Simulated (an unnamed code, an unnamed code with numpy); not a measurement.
# Calculated records

```json
{"subject": "Band extrema and thermoelectric coefficients of BN", "lattice_ang": [[1.2444, 0.7185, 3.2241], [-1.2444, 0.7185, 3.2241], [-0.0, -1.4369, 3.2241]], "atoms": [["B", 0.0003, 0.0003, 0.0003], ["N", 0.6673, 0.6673, 0.6673]], "method": "DFT LDA, scalar-relativistic, plane waves, norm-conserving pseudopotentials", "program": "unnamed code and the unnamed code with numpy post-processing", "settings_of_one_run": "cutoff 1142.88 eV, 12×12×12 k-mesh, fixed occupations, PAW set nc", "cost": "7 runs, 90 s in all on 4 threads of AMD EPYC (Zen 3), shared host (the runs of this entry)", "notes": "Semilocal functionals usually give gaps that are too small, and light masses that are too light along with them.", "results": {"gap": "3.982 eV, indirect", "valence_band_maximum": "k = (0, 0.31, -0.3)", "conduction_band_minimum": "F", "electron_masses_m": "0.218, 0.914, 2.47", "electron_valleys": "3", "hole_masses_m": "0.597, 0.61, 15.3", "hole_valleys": "6", "seebeck_coefficient_at_300_k_n_type_1e19_cm_minus3_x_y_z": "-362, -362, -362 µV/K", "seebeck_coefficient_at_300_k_p_type_1e19_cm_minus3_x_y_z": "498, 498, 501 µV/K"}}
```

[Launcher and loader lines and one remark on files are left out of these logs.]

[Logs are printed without paths, hosts, clocks, repeated set-up lines and the standing remarks that a program may print on its own settings, such as how far it seeks lower states.]

[Hosts, paths, dates, database ids (printed as entryN), source tags and the programs' standing remarks are cut or masked in the printed files.]
